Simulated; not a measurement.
# The substitutional impurity Co_C in C (Fd-3m) at charge −1, part 2 of 2

Aim: the structure, spin and electronic states of Co_C in C (Fd-3m) with charge −1. The model is a cell of 128 host atoms with 1 C taken out and 1 Co put in.

Plane-wave PAW DFT, PBEsol; relaxation and single points of a defect supercell at fixed charge in a uniform background.

So far: The starting structure; Relaxation, PBEsol.

### Step 3. Single point

Level of this step: plane-wave PAW DFT, PBEsol; single point of a charged defect supercell on the structure relaxed with PBEsol; PAW set soft_1.

The relaxed structure is kept and the sampling changed to a 2×2×2 shifted mesh. This run also reports how far each state near the gap is spread.

The sampling is now a 2×2×2 shifted mesh.

Contents of qm1.point/input.yaml:

```yaml
crystal:
  checkpoint: "../qm1.relax.run"
  host: checkpoint
total_charge: -1
basis:
  ecutwfc: 420
  xc_grid: 2
hamiltonian:
  xc: pbesol
  pseudopotentials: { kind: paw, paw: { folder: soft_1 }, xc_functional: pbe }
kpoints:
  mp_grid: { grid: [2, 2, 2], shift: [0.5, 0.5, 0.5] }
scf:
  occupations: { method: fermi_dirac, width: 0.01 }
  max_iter: 80
output:
  forces: true
  eigenvalues: true
  charged_corrections:
    epsilon: 5.87
    static_epsilon: 5.87
    defect_position: [0.5, 0.5, 0.5]
  eigenstates: { localisation: true }
  populations: true
  band_densities: [{ bands: [v1, v1] }, { bands: [c1, c1] }]
  write_density: true
  write_potential: true
  volumetric_format: npy
checkpoint:
  read: "../qm1.relax.run"
  write: "../qm1.point.run"
  compress: false
  write_wavefunctions: false
  write_every: 100000
```

The run is started by

```
$ dft run input.yaml --threads 4 --pin off --max-ram 15073MiB --backend cpu --events-out ev --progress --plain --runs-dir out
```

Numbers of over 12 decimals in the logs are rounded to 6 here.

The log of the run:

```text
[...]
Warning: at least one further symmetry operation maps every atom of the structure, as the run holds it, onto an atom to within 3.31e-5 (fractional), and is not used: no operation is sought that the atoms, as the run holds them, miss by more than 2.00e-5, [...]
crystal.checkpoint: the structure is that of <dir>, a `relax` run, at its step 28: its result, under pbesol at a charge of -1 e; 128 atoms read, 0 with a starting moment; crystal.structure_sha256 for this input is
[...]
Crystal: 128 atoms, lattice volume = 718.100 Å³
Basis set: ecut = 420 eV, 14163 PW (Γ), exchange–correlation on 144×144×144 points (8 copies of the dense FFT grid, shifted against one another)
Bands: 391, of which v1, the nominal top of the filled ones, is band 263 counted from 1 (262 counted from 0)
Symmetry: 1 space group operations
[...]
k-points: 4 of 8 (time reversal used)
[...]
Stability of the state it starts from, as read at its close in the unpolarized treatment: not read negative (Ritz values of 1 − χ₀K, real part plus size of imaginary part, from 1.2 to 2.9, by its mixing steps under no symmetry)
[...]
iter 1 solved again at ethr=1.64e-5 eV; its pass at ethr=3.10e-3 eV (dr2=8.65e-2 eV) is discarded
[...]
SCF iter   7: F=-36396.626406 eV  HF=-36396.626406 eV  |F-HF|=5.62e-9  |Δ(HF+E_count)|=   2.94e-8  Δρ=1.34e-6  dr2=8.65e-9  ethr=1.90e-11  ⟨swp⟩=10.2  Hψ=8118  notcnv=0
SCF 1 converged in 7 iterations: F = -36396.626406 eV  dr2 = 8.65e-9
[...]
SCF converged after 7 iterations
Free energy (F): -36396.626406 eV
[...]
Internal energy: -36396.626406 eV  (E = F + TS)
E sigma→0 (E₀):  -36396.626406 eV
Entropy (-TS):   -0.000000 eV (-0.000 meV/atom)
Fermi energy:    16.692634 eV
[...]
--- Forces (eV/Å), atoms counted from 1 ---
  atom   1  C      0.03811111     0.03810140     0.03398989
  atom   2  C     -0.03748958    -0.03795285    -0.03323401
  [... 50 atoms left out ...]
  atom  53  C      0.01838739     0.05186847     0.05258770
  atom  54  C      0.04541275     0.19422370     0.05142920
  atom  55  C      0.09137644    -0.14767387    -0.03816467
  [... 21 atoms left out ...]
  atom  77  C      0.05174106     0.01868923     0.05163073
  atom  78  C      0.19348369     0.04494104     0.05311586
  atom  79  C     -0.14703080     0.09257992    -0.04072552
  [... 4 atoms left out ...]
  atom  84  C     -0.05249070    -0.05491753     0.27086131
  atom  85  Co    -0.01503130    -0.01470798     0.19523489
  atom  86  C     -0.11494734    -0.11436461    -0.45543178
  [... 22 atoms left out ...]
  atom 109  C     -0.04345090     0.09521463    -0.12686435
  [... 19 atoms left out ...]
  max |Σ_I F_I| component: 5.65e-6 eV/Å
--- Charged-cell corrections in eV (Makov–Payne, q = -1.000 e, ε = 5.870) ---
[...]
E_corr1          = +0.395605  (monopole, q²α_M/2εL)
[...]
--- Band table (eV) ---
[...]
[... further k-points left out ...]
--- Löwdin populations: 128 sites ---
  site symbol       q [e]
     0      C      3.9923
     1      C      3.9923
  [... 50 atoms left out ...]
    52      C      3.9942
    53      C      4.1259
    54      C      3.9965
  [... 21 atoms left out ...]
    76      C      3.9941
    77      C      4.1259
    78      C      3.9965
  [... 4 atoms left out ...]
    83      C      4.2689
    84     Co     16.2254
    85      C      4.3287
  [... 22 atoms left out ...]
   108      C      4.0023
  [... 19 atoms left out ...]
  spilling = 0.003483 (of n_electrons = 526.000000)
--- Band densities, each state counted as filled ---
  window                                       electrons  max residual (eV)  cut levels
  bands: [v1, v1]                               2.000000            6.2e-10           0
  bands: [c1, c1]                               2.000000             9.0e-5           0
```

It took 2.6 min on 4 threads of Arm Neoverse V1, shared host; peak memory 5.1 GiB.

In the SCF lines HF is the Harris–Foulkes energy and dr2 the Hartree energy of the density residual, in eV; the loop may stop once dr2 is under the threshold and the program's other checks hold. Hψ counts applications of the Hamiltonian.

Under PBEsol at a 2×2×2 shifted mesh the largest force component on this structure is 0.46 eV/Å, so it isn't at rest in these settings.

States next to the filling edge at the first k-point, on the run's own zero (eigenstates.tsv). The participation number counts the atoms that a state is spread over, of 128; bands count from 0.

```
spin  band  energy (eV)  occupation  participation  largest share on  share
both   257       13.198        2.00           16.9              Co85   0.21
both   258       13.374        2.00          112.1              Co85   0.04
both   259       13.400        2.00           35.1              Co85   0.15
both   260       14.271        2.00            1.6              Co85   0.78
both   261       14.464        2.00            1.7              Co85   0.77
both   262       16.503        2.00            5.3              Co85   0.39
both   263       17.141        0.00            6.0              Co85   0.37
both   264       17.300        0.00            7.3              Co85   0.34
both   265       18.198        0.00          121.2              C126   0.01
both   266       18.232        0.00          115.5              C125   0.01
both   267       18.261        0.00          115.7               C43   0.02
```

Under PBEsol at the first k-point of a 2×2×2 shifted mesh, the highest filled state is spread over 5 of 128 atoms, and the lowest empty one, 0.64 eV above it, is spread over 6 of 128 atoms.

Valence electrons by atom (Löwdin), nearest atoms first, with the excess over far atoms of the same element, which can also hold differences between inequivalent host sites (the log counts sites from 0):

```
atom  distance from the centre (Å)  electrons  excess
Co85                          0.21     16.225       -
 C78                          1.63      4.126   0.133
 C54                          1.63      4.126   0.133
 C84                          1.77      4.269   0.276
 C86                          1.86      4.329   0.336
 C79                          2.51      3.997   0.004
 C55                          2.51      3.997   0.004
 C77                          2.52      3.994   0.002
```

Smooth density of the highest filled band in the ac plane at fractional y = 0.500, through the centre, with atoms of C and Co within 0.45 Å of it.

Values in Å⁻³, 13 rows by 16 columns, each cell a mean:
```
0.0 0.0 0.0 0.0 0.0 0.0 0.0 0.0 0.0 0.0 0.0 0.0 0.0 0.0 0.0 0.0
0.0 0.0 0.0 0.0 0.0 0.0 0.0 0.0 0.0 0.0 0.0 0.0 0.0 0.0 0.0 0.0
0.0 0.0 0.0 0.0 0.0 0.0 0.0 0.0 0.0 0.0 0.0 0.0 0.0 0.0 0.0 0.0
0.0 0.0 0.0 0.0 0.0 0.0 0.0 0.0 0.0 0.0 0.0 0.0 0.0 0.0 0.0 0.0
0.0 0.0 0.0 0.0 0.0 0.0 0.0 0.1 0.1 0.0 0.0 0.0 0.0 0.0 0.0 0.0
0.0 0.0 0.0 0.0 0.0 0.0 0.0 0.2 0.2 0.1 0.0 0.0 0.0 0.0 0.0 0.0
0.0 0.0 0.0 0.0 0.0 0.0 0.0 0.3 1.0 0.2 0.0 0.0 0.0 0.0 0.0 0.0
0.0 0.0 0.0 0.0 0.0 0.0 0.0 0.1 0.2 0.1 0.0 0.0 0.0 0.0 0.0 0.0
0.0 0.0 0.0 0.0 0.0 0.0 0.0 0.0 0.1 0.1 0.0 0.0 0.0 0.0 0.0 0.0
0.0 0.0 0.0 0.0 0.0 0.0 0.0 0.0 0.0 0.0 0.0 0.0 0.0 0.0 0.0 0.0
0.0 0.0 0.0 0.0 0.0 0.0 0.0 0.0 0.0 0.0 0.0 0.0 0.0 0.0 0.0 0.0
0.0 0.0 0.0 0.0 0.0 0.0 0.0 0.0 0.0 0.0 0.0 0.0 0.0 0.0 0.0 0.0
0.0 0.0 0.0 0.0 0.0 0.0 0.0 0.0 0.0 0.0 0.0 0.0 0.0 0.0 0.0 0.0
```
Columns run along a (10.1 Å), rows up along c (10.1 Å). Atoms in or near the plane, at fractional coordinates: C at (0.00, 0.00), C at (0.00, 0.25), C at (0.00, 0.50), C at (0.00, 0.75), C at (0.25, 0.00), C at (0.25, 0.25), C at (0.25, 0.50), C at (0.25, 0.75), C at (0.50, 0.00), C at (0.50, 0.24), Co at (0.51, 0.49), C at (0.50, 0.76), C at (0.75, 0.00), C at (0.75, 0.25) and more.

Smooth density of the lowest empty band in the ac plane at fractional y = 0.500, through the centre, with atoms of C and Co within 0.45 Å of it.

Values in units of 1e-1 Å⁻³, 13 rows by 16 columns, each cell a mean:
```
0.0 0.0 0.0 0.0 0.0 0.0 0.0 0.0 0.0 0.0 0.0 0.0 0.0 0.0 0.0 0.0
0.0 0.1 0.0 0.0 0.0 0.0 0.0 0.0 0.0 0.0 0.0 0.0 0.0 0.0 0.0 0.0
0.0 0.1 0.1 0.0 0.0 0.0 0.0 0.0 0.0 0.0 0.0 0.0 0.0 0.0 0.0 0.0
0.0 0.0 0.0 0.0 0.0 0.0 0.0 0.0 0.0 0.0 0.0 0.0 0.0 0.0 0.0 0.0
0.0 0.0 0.0 0.0 0.0 0.3 0.1 0.0 0.0 0.1 0.1 0.0 0.0 0.0 0.0 0.0
0.0 0.1 0.1 0.0 0.0 0.7 0.3 0.9 0.5 0.1 0.1 0.2 0.0 0.1 0.0 0.0
0.0 0.0 0.0 0.0 0.0 0.2 0.2 2.8 9.9 3.2 0.6 0.1 0.0 0.0 0.0 0.0
0.0 0.0 0.0 0.0 0.0 0.0 0.0 0.0 0.2 1.4 0.9 0.1 0.0 0.0 0.0 0.0
0.0 0.0 0.0 0.0 0.0 0.0 0.0 0.0 0.0 0.0 0.1 0.0 0.0 0.1 0.0 0.0
0.0 0.0 0.0 0.0 0.0 0.0 0.0 0.0 0.0 0.1 0.1 0.2 0.0 0.0 0.0 0.0
0.0 0.0 0.0 0.0 0.0 0.0 0.0 0.0 0.0 0.0 0.0 0.1 0.0 0.0 0.0 0.0
0.0 0.0 0.0 0.0 0.0 0.0 0.0 0.0 0.0 0.0 0.0 0.0 0.0 0.1 0.0 0.0
0.0 0.0 0.0 0.0 0.0 0.0 0.0 0.0 0.0 0.0 0.0 0.0 0.0 0.0 0.0 0.0
```
Columns run along a (10.1 Å), rows up along c (10.1 Å). Atoms in or near the plane, at fractional coordinates: C at (0.00, 0.00), C at (0.00, 0.25), C at (0.00, 0.50), C at (0.00, 0.75), C at (0.25, 0.00), C at (0.25, 0.25), C at (0.25, 0.50), C at (0.25, 0.75), C at (0.50, 0.00), C at (0.50, 0.24), Co at (0.51, 0.49), C at (0.50, 0.76), C at (0.75, 0.00), C at (0.75, 0.25) and more.

Valence density in the ac plane at fractional y = 0.500, through the centre, with atoms of C and Co within 0.45 Å of it. It is the smooth field of the valence electrons, not physical close to the nuclei.

Values in e/Å³, 13 rows by 16 columns, each cell a mean:
```
 2  1  0  1  2  1  0  1  2  1  0  1  2  1  0  1
 1  1  0  0  1  1  0  0  1  1  0  0  1  1  0  0
 1  1  1  1  1  1  1  1  2  1  1  1  1  1  1  1
 2  1  0  1  2  1  0  1  2  1  0  1  2  1  0  1
 1  1  0  0  1  1  0  0  1  1  0  0  1  1  0  0
 1  1  1  1  1  1  1  3  4  1  1  1  1  1  1  1
 2  1  1  1  2  1  1  5 24  4  0  1  2  1  1  1
 1  1  0  0  1  1  0  0  3  2  0  0  1  1  0  0
 1  1  1  1  1  1  1  1  1  1  1  1  1  1  1  1
 2  1  1  1  2  1  1  1  2  1  1  2  2  1  1  1
 1  1  0  1  1  1  0  1  1  1  0  1  1  1  0  1
 1  1  1  1  1  1  1  1  1  1  1  0  1  1  1  1
 2  1  1  2  2  1  1  2  2  1  1  2  2  1  1  2
```
Columns run along a (10.1 Å), rows up along c (10.1 Å). Atoms in or near the plane, at fractional coordinates: C at (0.00, 0.00), C at (0.00, 0.25), C at (0.00, 0.50), C at (0.00, 0.75), C at (0.25, 0.00), C at (0.25, 0.25), C at (0.25, 0.50), C at (0.25, 0.75), C at (0.50, 0.00), C at (0.50, 0.24), Co at (0.51, 0.49), C at (0.50, 0.76), C at (0.75, 0.00), C at (0.75, 0.25) and more.

### Step 4. Results

```json
{
  "charge": "−1",
  "total moment": "none, the run has no spin polarisation",
  "energy over the lowest state of this charge, uncorrected": "0.08 eV",
  "energy gained in the first finished relaxation of this state as set up": "12.15 eV, from the randomly displaced start",
  "largest displacement from the ideal sites": "0.32 Å",
  "neighbours of Co85": "C 1.71, C 1.72, C 1.76, C 1.76, C 2.39, C 2.39, C 2.42, C 2.42 Å",
  "correction by place-levels, image charge and alignment (PBEsol)": "0.19 eV",
  "move of Co85 off its site": "0.20 Å",
  "highest filled state at the first k-point": "spread over 5 of 128 atoms",
  "lowest empty state at the first k-point": "0.64 eV above it, spread over 6 of 128 atoms"
}
```

In words: At charge −1 the cell relaxes by 12.15 eV from its start (a figure that depends in part on that start) in its first finished relaxation; after the last one (PBEsol) atoms stand up to 0.32 Å from the ideal sites; at the first k-point the highest filled state is spread over 5 of 128 atoms and the lowest empty one lies 0.64 eV above it. place-levels (PBEsol) holds charge −1 at 2 μB (lowest) and 0 μB (0.08 eV over the lowest), and puts (0/−1) at 2.93 eV above the valence top, with a gap of 4.02 eV. Another run of this charge, with another spin or start, lies 0.08 eV lower under PBEsol at a 2×2×2 shifted mesh, a margin that sampling or further relaxation can turn. The energy fell by 12.149 eV from the randomly displaced start; against the sites as typed, C86 ends farthest off, by 0.32 Å, once the mean shift is taken out. Keep in mind: PBEsol makes the gap too small and tends to spread out bound carriers; force components of up to 0.46 eV/Å remain in a run at the final settings.

[Logs are printed without paths, hosts, clocks, repeated set-up lines and the standing remarks that a program may print on its own settings, such as how far it seeks lower states.]

[Hosts, paths, dates, database ids (printed as entryN), source tags and the programs' standing remarks are cut or masked in the printed files.]

[A defect's name tells the site on which it was built; relaxed atoms can leave that site.]

[For some hosts the program warned that the k-mesh of the response run may be too coarse for force constants and the static dielectric constant; such warnings are not shown here.]
